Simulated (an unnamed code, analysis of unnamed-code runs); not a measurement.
# Li2CdCl4 (Imma), V_Li hop (4.4 Å): attempt frequency at charge −1, part 2 of 2

Aim: the prefactor of a hop in Li2CdCl4 (Imma) (V_Li hop (4.4 Å), charge −1) from the modes of the moving atom at the start and at the top of a path found beforehand. Model: a cell of 56 host atoms with 1 Li taken out.

unnamed code; plane-wave PAW DFT, PBEsol; finite-difference force constants of the moving atom alone.

So far. Step 2 (Vibrations of the moving atom at the start point): The three modes are 252, 297 and 355 cm⁻¹: all real, a minimum for this atom with the others held.

## 3. Vibrations of the moving atom at the top of the path

The same at the top, where the mode along the path should be imaginary.

File qm1.top.modes/input.yaml:

```yaml
crystal:
  lattice:
    - [0.0, 7.62069338, 10.46883164]
    - [7.38023042, 0.0, 10.46883164]
    - [7.38023042, 7.62069338, 0.0]
  atoms:
    - { symbol: Li, position: [0.19248375, 0.44776427, 0.05687978] }
    - { symbol: Li, position: [0.44008223, 0.70676246, 0.3059851] }
[... 1 atom line left out ...]
    - { symbol: Li, position: [0.94030614, 0.192672, 0.822475] }
[... 3 atom lines left out ...]
    - { symbol: Li, position: [0.11996185, 0.12677537, 0.11976617] }
[... 4 atom lines left out ...]
    - { symbol: Li, position: [0.10909153, 0.21216658, 0.48766152] }
[... 2 atom lines left out ...]
    - { symbol: Cd, position: [-0.00392471, 0.00116909, 0.49642703] }
[... 3 atom lines left out ...]
    - { symbol: Cd, position: [-0.00497297, 0.51467788, 0.5007753] }
[... 10 atom lines left out ...]
    - { symbol: Cl, position: [1.00145696, 0.50077187, 0.25876562] }
[... 3 atom lines left out ...]
    - { symbol: Cl, position: [0.89195854, 0.36962295, 0.62047552] }
    - { symbol: Cl, position: [0.25014714, 0.24707932, -0.00198098] }
[... 2 atom lines left out ...]
    - { symbol: Cl, position: [0.99917297, 0.9995669, 0.74719485] }
[... 1 atom line left out ...]
    - { symbol: Cl, position: [0.24991113, 0.26045323, 0.49747703] }
[... 9 atom lines left out ...]
    - { symbol: Cl, position: [0.75217482, 0.24430153, 0.49897772] }
    - { symbol: Cl, position: [0.13869561, 0.09639174, 0.35272811] }
[... 2 atom lines left out ...]
    - { symbol: Cl, position: [0.86452, 0.87643973, 0.11814988] }
  symmetry: { detect: false }
total_charge: -1
basis:
  ecutwfc: 420
  xc_grid: 2
hamiltonian:
  xc: pbesol
kpoints:
  mp_grid: { grid: [1, 1, 1], shift: [0.25, 0.25, 0.25] }
scf:
  occupations: { method: fixed }
  max_iter: 100
phonons:
  supercell: [1, 1, 1]
  displaced_sites: [12]
  amplitude: 0.02
```

Started as:

```
> dft run input.yaml --threads 4 --pin off --max-ram 14131MiB --backend cpu --events-out ev --progress --plain --runs-dir out
```

Numbers of over 12 decimals in the logs are rounded to 6 here.

Output:

```text
[...]
Crystal: 55 atoms, lattice volume = 1177.586 Å³
Basis set: ecut = 420 eV, 23051 PW (Γ), exchange–correlation on 180×180×144 points (8 copies of the dense FFT grid, shifted against one another)
Bands: 270, of which v1, the nominal top of the filled ones, is band 215 counted from 1 (214 counted from 0)
Symmetry: 1 space group operations
k-points: 1
[...]
SCF iter   1: F=—  HF=-102540.433218 eV  |F-HF|=—  |Δ(HF+E_count)|=         —  Δρ=9.42e-3  dr2=1.12e0  ethr=1.77e-3  ⟨swp⟩=5.0  Hψ=854  notcnv=0  defer=52
[...]
SCF iter  10: F=-102540.045202 eV  HF=-102540.045202 eV  |F-HF|=5.24e-10  |Δ(HF+E_count)|=   8.21e-9  Δρ=1.65e-7  dr2=4.26e-10  ethr=1.00e-12  ⟨swp⟩=17.0  Hψ=1989  notcnv=0
SCF 1 converged in 10 iterations: F = -102540.045202 eV  dr2 = 4.26e-10
[...]
SCF iter   8: F=-102540.044008 eV  HF=-102540.044008 eV  |F-HF|=4.37e-11  |Δ(HF+E_count)|=  3.93e-10  Δρ=3.97e-8  dr2=2.58e-11  ethr=1.00e-12  ⟨swp⟩=4.0  Hψ=778  notcnv=0
SCF 2 converged in 8 iterations: F = -102540.044008 eV  dr2 = 2.58e-11
[...]
SCF iter   5: F=-102540.044506 eV  HF=-102540.044506 eV  |F-HF|=1.46e-11  |Δ(HF+E_count)|=  4.37e-10  Δρ=8.44e-8  dr2=6.42e-11  ethr=1.00e-12  ⟨swp⟩=4.0  Hψ=836  notcnv=0
SCF 3 converged in 5 iterations: F = -102540.044506 eV  dr2 = 6.42e-11
[...]
SCF iter   8: F=-102540.045025 eV  HF=-102540.045025 eV  |F-HF|=1.46e-11  |Δ(HF+E_count)|=  4.66e-10  Δρ=3.52e-8  dr2=1.89e-11  ethr=1.00e-12  ⟨swp⟩=4.0  Hψ=793  notcnv=0
SCF 4 converged in 8 iterations: F = -102540.045025 eV  dr2 = 1.89e-11
[...]
SCF iter   5: F=-102540.045039 eV  HF=-102540.045039 eV  |F-HF|=1.46e-11  |Δ(HF+E_count)|=   1.19e-9  Δρ=7.81e-8  dr2=8.50e-11  ethr=1.00e-12  ⟨swp⟩=4.0  Hψ=834  notcnv=0
SCF 5 converged in 5 iterations: F = -102540.045039 eV  dr2 = 8.50e-11
[...]
SCF iter   8: F=-102540.044692 eV  HF=-102540.044692 eV  |F-HF|=0.00e0  |Δ(HF+E_count)|=  4.95e-10  Δρ=4.00e-8  dr2=2.34e-11  ethr=1.00e-12  ⟨swp⟩=4.0  Hψ=835  notcnv=0
SCF 6 converged in 8 iterations: F = -102540.044692 eV  dr2 = 2.34e-11
[...]
SCF iter   5: F=-102540.044705 eV  HF=-102540.044705 eV  |F-HF|=5.82e-11  |Δ(HF+E_count)|=  8.29e-10  Δρ=6.89e-8  dr2=5.75e-11  ethr=1.00e-12  ⟨swp⟩=4.0  Hψ=791  notcnv=0
SCF 7 converged in 5 iterations: F = -102540.044705 eV  dr2 = 5.75e-11
SCF converged after 10 iterations
Free energy (F): -102540.045202 eV
[...]
Internal energy: -102540.045202 eV  (E = F + TS)
E sigma→0 (E₀):  -102540.045202 eV
Fermi energy:    2.526178 eV
[...]
--- Forces (eV/Å), atoms counted from 1 ---
  atom   1  Li     0.00002190     0.00017717     0.00169719
  atom   2  Li     0.00137699     0.00097835     0.00067785
  [... 5 atoms left out ...]
  atom   8  Li    -0.00019252    -0.00298754     0.00045128
  [... 4 atoms left out ...]
  atom  13  Li    -0.01249270    -0.00025330     0.00013528
  [... 2 atoms left out ...]
  atom  16  Cd    -0.00672934    -0.00409454     0.00484321
  [... 3 atoms left out ...]
  atom  20  Cd    -0.00456726     0.00234930     0.01041270
  [... 10 atoms left out ...]
  atom  31  Cl    -0.00060748    -0.00054860    -0.00693365
  [... 3 atoms left out ...]
  atom  35  Cl     0.01342514    -0.00360995    -0.00630189
  [... 3 atoms left out ...]
  atom  39  Cl     0.00102880     0.00087290     0.00138482
  [... 1 atom left out ...]
  atom  41  Cl     0.00358734    -0.00321692    -0.00008625
  [... 9 atoms left out ...]
  atom  51  Cl     0.00003032     0.00149191     0.00370207
  atom  52  Cl     0.00159052     0.00392904    -0.00252189
  [... 3 atoms left out ...]
  max |Σ_I F_I| component: 7.59e-6 eV/Å
--- Band table (eV) ---
[...]
transpose residual: 5.2e-4 eV/Å²
[...]
frequencies among the named sites at Γ of the cell (cm⁻¹): -45.61 308.92 472.93
  unstable modes among the named sites: 1
  frequencies as built, with no sum rule (cm⁻¹): -45.62 308.91 472.92
  zero-point energy: 0.048468 eV/cell   skipped modes (ω ≤ 0): 1, of them read as no rigid motion or as one in doubt: 1 (1.000e0 modes/cell left out, lowest -45.61 cm⁻¹)
[...]
```

It took 80 s on 4 threads of Arm Neoverse V2, shared host; peak memory 2 GiB; 5.1 min of CPU time.

This step gave:

```yaml
free_energy: -102540.0452 eV
frequencies_of_moving_atom: -45.61, 308.9, 472.9 cm⁻¹ (negative: imaginary)
```

The three modes are 46i, 309 and 473 cm⁻¹: one imaginary, a saddle of first order for this atom with the others held.

## 4. Attempt frequency and hop rate

Analysis of the runs above: harmonic transition-state theory from the moving atom's modes alone (Vineyard), PBEsol.

It gives:

```
attempt frequency : 5.456 THz
```

Table of hop rate by temperature:

```csv
temperature (K),hop rate (1/s)
200,30654
300,1.7e7
400,4.1e8
600,9.7e9
800,4.7e10
1000,1.2e11
```

## 5. What came out

```json
{
 "attempt frequency (attempt frequency and hop rate)": "5.46 THz"
}
```

The attempt frequency, the product of the three frequencies at the start over that of the two real ones at the top (Vineyard), is 5.5 THz. With the barrier of 0.33 eV it gives 9.7e+09 hops a second at 600 K along this one path; equivalent neighbouring sites multiply that. The host's atoms were held, though they move along the path too, so the prefactor is rough. Keep in mind: one k-point off the zone centre stands for the whole zone; spin–orbit coupling, which can matter with heavy atoms, is left out.

[Logs are printed without paths, hosts, clocks, repeated set-up lines and the standing remarks that a program may print on its own settings, such as how far it seeks lower states.]

[Hosts, paths, dates, database ids (printed as entryN), source tags and the programs' standing remarks are cut or masked in the printed files.]
